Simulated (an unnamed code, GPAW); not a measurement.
**CsS3Br (model structure): second-harmonic generation and kin**

Wanted: χ(2) of CsS3Br (model structure) below and across the gap. The structure is a model built here, which may or may not match a known phase. It was built so: All Cl replaced by Br and O replaced by S in the R3m structure of CsClO3. The cell is first relaxed with the unnamed code.

Calculated with GPAW 26.7.0; DFT, revPBE, plane-wave PAW (GPAW data sets), scalar-relativistic, independent-particle second-harmonic generation.

This is a report of a sequence of runs, with most program output left out.

## (1) The structure

It takes space group R3m (No. 160, trigonal). Conventional cell: a = 7.859 Å, b = 7.859 Å, c = 10.097 Å, α = 90.00°, β = 90.00°, γ = 120.00°. Cs has 12 S at 3.94 to 4.36 Å and 4 Br at 4.70 to 4.73 Å nearest. Br has 3 S at 1.82 Å and 4 Cs at 4.70 to 4.73 Å nearest. Nearest to S lie 1 Br at 1.82 Å and 4 Cs at 3.94 to 4.36 Å. All Cl replaced by Br and O replaced by S in the R3m structure of CsClO3. Farther neighbours and most contacts between anions are not listed.

## (2) Relaxation

Spectra hang on bond lengths, so the cell is first brought to its minimum.

This step: DFT, revPBE, plane-wave PAW, default files, scalar-relativistic, relaxation (unnamed code).

Contents of input.yaml:

```yaml
crystal:
  lattice:
    - [3.92938603, 2.26863208, 3.3658315]
    - [-3.92938603, 2.26863208, 3.3658315]
    - [0.0, -4.53726416, 3.3658315]
  atoms:
    - { symbol: Cs, position: [0.0, 0.0, 0.0] }
    - { symbol: Br, position: [0.4652, 0.4652, 0.4652] }
    - { symbol: S, position: [0.1505, 0.5216, 0.5216] }
    - { symbol: S, position: [0.5216, 0.5216, 0.1505] }
    - { symbol: S, position: [0.5216, 0.1505, 0.5216] }
kpoints:
  mp_grid: { grid: [4, 4, 4] }
scf:
  occupations: { method: fermi_dirac, width: 0.05 }
hamiltonian:
  xc: revpbe
output:
  forces: true
  stress: true
  write_density: true
  write_potential: true
  elf: true
  volumetric_format: npy
relax:
  f_tol: 0.02
  max_steps: 50
  cell: {}
```

Launch:

```console
$ dft run input.yaml --threads 1 --pin off --max-ram 4096MiB --backend cpu --events-out ev --progress --plain --runs-dir out
```

Elapsed: 86 s, on 1 thread of Arm Neoverse V2, shared host; peak memory 0.41 GiB.

Step by step:

```tsv
step	energy less that of the first step (eV)	largest force component (eV/Å)	pressure (GPa)	volume (Å³)
1	0.0000	13.6713	22.14	180.02
2	-5.2381	2.2372	4.44	185.77
3	-5.6044	1.6656	2.06	195.73
4	-5.7529	0.7023	0.79	202.97
5	-5.8162	0.0958	-0.06	207.21
6	-5.8383	0.1441	-0.20	206.59
7	-5.8535	0.0458	-0.02	203.19
8	-5.8567	0.0370	-0.02	203.88
9	-5.8680	0.0491	0.05	204.99
10	-5.8742	0.0508	0.10	205.18
11	-5.8768	0.0344	0.06	205.16
12	-5.8771	0.0397	0.03	205.28
13	-5.8772	0.0164	-0.03	205.59
14*	-5.8961	0.0186	0.09	205.59
15	-5.9076	0.0261	0.15	207.94
16	-5.9162	0.0454	0.08	214.00
17	-5.9181	0.0262	0.02	218.73
18	-5.9184	0.0120	-0.01	218.73
19*	-5.9193	0.0123	0.00	218.73
```

Relaxation steps marked * repeat the geometry before them on a plane-wave basis chosen anew for their cell, so energy and pressure can jump there.

The run keeps the 6 symmetry operations that it works with, so distortions that break them were not tested.

```tsv
cell as run	before	after	change
a (Å)	5.649	6.284	+11.2 %
b (Å)	5.649	6.284	+11.2 %
c (Å)	5.649	6.284	+11.2 %
α (°)	88.14	72.20	-18.1 %
β (°)	88.14	72.20	-18.1 %
γ (°)	88.14	72.20	-18.1 %
volume (Å³/atom)	36.00	43.75	+21.5 %
```

The atoms that moved most (Å, as changes of fractional coordinates times the final cell):

```tsv
atom	dx	dy	dz	length
S3	-0.445	-0.257	0.121	0.528
S5	0.445	-0.257	0.121	0.528
S4	0.000	0.514	0.121	0.528
Cs1	0.000	0.000	-0.260	0.260
Br2	0.000	0.000	-0.105	0.105
```

The relaxed structure:

```
Cs Br S
1.0
     3.70274    2.13778    4.60543
    -3.70274    2.13778    4.60543
     0.00000   -4.27556    4.60543
Cs Br S
1 1 3
Direct
  0.98121 0.98121 0.98121
  0.45763 0.45763 0.45763
  0.07920 0.57043 0.57043
  0.57043 0.57043 0.07920
  0.57043 0.07920 0.57043
```

The relaxation ends with a largest force component of 0.012 eV/Å and a pressure of 0.00 GPa.

## (3) Ground state

First the ground state: is it a metal or has it a gap?

This step: DFT, revPBE, plane-wave PAW (GPAW data sets), scalar-relativistic, ground state (GPAW 26.7.0).

Contents of gs.py:

```python
from ase import Atoms
from ase.dft.bandgap import bandgap
from gpaw import GPAW, PW, FermiDirac

atoms = Atoms(['Cs', 'Br', 'S', 'S', 'S'],
              cell=[[3.70273929, 2.13777752, 4.60542857],
                    [-3.70273929, 2.13777752, 4.60542857],
                    [0.00000000, -4.27555505, 4.60542857]],
              scaled_positions=[[0.98120889, 0.98120889, 0.98120889],
                                [0.45762890, 0.45762890, 0.45762890],
                                [0.07919909, 0.57043156, 0.57043156],
                                [0.57043156, 0.57043156, 0.07919909],
                                [0.57043156, 0.07919909, 0.57043156]],
              pbc=[True, True, True])
atoms.calc = GPAW(mode=PW(400), xc='revPBE', kpts={'size': (4, 4, 4), 'gamma': True},
                  occupations=FermiDirac(0.05), maxiter=150, txt='gs.txt')
print('energy (eV)', atoms.get_potential_energy())
print('Fermi level (eV)', atoms.calc.get_fermi_level())
print('valence electrons', atoms.calc.get_number_of_electrons())
print('gap (eV)', bandgap(atoms.calc, output=None)[0])
print('direct gap (eV)', bandgap(atoms.calc, direct=True, output=None)[0])
atoms.calc.write('gs.gpw')
```

Launch:

```console
$ OMP_NUM_THREADS=1 python gs.py
```

This step gave:

| Quantity | Value |
| --- | --- |
| energy | -12.59 eV |
| Fermi energy | 0.8305 eV |
| gap on the k-mesh | 0.4479 eV |
| direct gap on the mesh | 0.4479 eV |
| electrons | 34 |

There is a gap, 0.45 eV on this mesh (points off the mesh can give less).

## (4) Momentum matrix elements

Second-order sums need momentum matrix elements between all pairs of bands on a mesh that isn't folded by the point group.

This step: DFT, revPBE, plane-wave PAW (GPAW data sets), scalar-relativistic, bands at fixed density, momentum matrix elements (GPAW 26.7.0).

Contents of nlo.py:

```python
from ase.dft.bandgap import bandgap
from gpaw import GPAW, FermiDirac
from gpaw.nlopt.matrixel import make_nlodata

calc = GPAW('gs.gpw').fixed_density(kpts={'size': (4, 4, 4), 'gamma': True}, nbands=42, convergence={'bands': 36},
                                    occupations=FermiDirac(0.001), symmetry={'point_group': False, 'time_reversal': True}, txt='nlo.txt')
print('gap (eV)', bandgap(calc, output=None)[0])
print('direct gap (eV)', bandgap(calc, direct=True, output=None)[0])
print('top band over the Fermi level (eV)', min(calc.get_eigenvalues(kpt=k)[35] for k in range(len(calc.get_ibz_k_points()))) - calc.get_fermi_level())
calc.write('nlo.gpw', mode='all')
make_nlodata('nlo.gpw', ni=0, nf=36).write('mml.npz')
```

Launch:

```console
$ OMP_NUM_THREADS=1 python nlo.py
```

## (5) Second-harmonic generation

χ(2) couples two photons to one and vanishes in a crystal with a centre of inversion.

This step: DFT, revPBE, plane-wave PAW (GPAW data sets), scalar-relativistic, independent-particle second-harmonic generation (GPAW 26.7.0).

Contents of shg.py:

```python
import numpy as np
from gpaw.mpi import world
from gpaw.nlopt.basic import NLOData
from gpaw.nlopt.shg import get_shg

nlodata = NLOData.load('mml.npz', comm=world)
w = np.linspace(0.05, 6, 121)
for pol in ['xxy', 'xxz', 'zxx', 'zzz']:
    x = get_shg(nlodata, freqs=w, eta=0.1, pol=pol, eshift=0, gauge='lg', out_name=f'shg_{pol}.npy')
    np.savetxt(f'shg_{pol}.txt', np.c_[w, x[1].real * 1e12, x[1].imag * 1e12], fmt='%.5g', header='eV, Re and Im chi(2) in pm/V')
```

Launch:

```console
$ OMP_NUM_THREADS=1 python shg.py
```

This step gave:

| Property | Result |
| --- | --- |
| largest chi(2) component at low energy | 266.7 pm/V |
| largest chi(2) at a resonance | 546.5 pm/V |

Sum at mesh points, not converged in k. The |χ(2)(−2ω;ω,ω)| by pump photon energy:

```tsv
pump photon energy (eV)	xxy (pm/V)	xxz (pm/V)	zxx (pm/V)	zzz (pm/V)
0.5	301	516	106	77.3
1.0	227	140	211	73.5
1.5	298	94.6	121	72.1
2.0	158	17.9	45.9	10.9
2.5	233	12.4	77.7	9.75
3.0	50.6	25.0	8.29	21.4
3.5	49.8	6.79	53.3	43.3
4.0	51.3	11.2	207	33.5
4.5	36.8	11.4	59.0	17.2
5.0	21.9	5.31	14.2	13.6
5.5	6.20	9.58	30.4	20.8
6.0	6.97	6.55	42.0	12.9
```

## (6) Scissors in SHG of 1 eV

The gap is opened by hand; the transitions move up and the static response falls.

Contents of shg.py:

```python
import numpy as np
from gpaw.mpi import world
from gpaw.nlopt.basic import NLOData
from gpaw.nlopt.shg import get_shg

nlodata = NLOData.load('mml.npz', comm=world)
w = np.linspace(0.05, 6, 121)
for pol in ['xxy', 'xxz']:
    x = get_shg(nlodata, freqs=w, eta=0.1, pol=pol, eshift=1, gauge='lg', out_name=f'shg_{pol}.npy')
    np.savetxt(f'shg_{pol}.txt', np.c_[w, x[1].real * 1e12, x[1].imag * 1e12], fmt='%.5g', header='eV, Re and Im chi(2) in pm/V')
```

Launch:

```console
$ OMP_NUM_THREADS=1 python shg.py
```

Read-outs, printed or worked out from the files:

| Property | Result |
| --- | --- |
| largest chi(2) component at low energy | 70.14 pm/V |
| largest chi(2) at a resonance | 271.1 pm/V |

Sum at mesh points, not converged in k. Table of |χ(2)(−2ω;ω,ω)| by pump photon energy:

```tsv
pump photon energy (eV)	xxy (pm/V)	xxz (pm/V)
0.25	59.3	74.7
0.50	67.8	93.5
0.75	89.4	155
1.00	169	262
1.25	81.0	174
1.50	134	120
1.75	119	96.5
2.00	131	48.8
2.25	152	35.1
2.50	158	44.2
2.75	102	13.5
3.00	59.8	7.71
3.25	79.3	14.0
3.50	185	14.6
3.75	141	17.1
4.00	74.7	11.5
4.25	65.1	22.4
4.50	48.4	22.4
4.75	61.1	8.35
5.00	73.8	17.8
5.25	52.0	8.76
5.50	31.6	2.79
5.75	19.0	5.45
6.00	7.87	7.35
```

The low-energy χ(2) xxz goes from 267 to 70.1 pm/V.

## (7) Summary of results

| Quantity | Value |
| --- | --- |
| largest chi(2) component at low energy (second-harmonic generation, xxz) | 267 pm/V |
| largest chi(2) component at low energy (scissors in SHG of 1 eV, xxz) | 70.1 pm/V |

In words: χ(2) at low energy, read on the largest component that both runs hold, moves in “scissors in SHG of 1 eV” (-74 %). The largest component at low energy is 267 pm/V; the highest resonance of the components run reaches 547 pm/V on the program's fine grid, a height that hangs on mesh and broadening. Heights and fine structure depend on the k-mesh and the broadening typed. These are independent-particle sums without local fields or excitons; the scissors shift is typed, and χ(2) falls as the gap grows. Far below the gap xxz and zxx should agree (Kleinman symmetry); they don't here, so these values are doubtful. Spin-orbit coupling is left out although heavy atoms are present. Second-order sums converge slowly in k, and this mesh is coarse, so single components can be off by a large factor. Besides steps told in other documents, this task had 1 run with a known fault of program or setting; those not told in a step above aren't shown.

[Machine, clock and banner lines and Python warnings are left out of the logs.]

[Logs are printed without paths, hosts, clocks, repeated set-up lines and the standing remarks that a program may print on its own settings, such as how far it seeks lower states.]

[Hosts, paths, dates, database ids (printed as entryN), source tags and the programs' standing remarks are cut or masked in the printed files.]
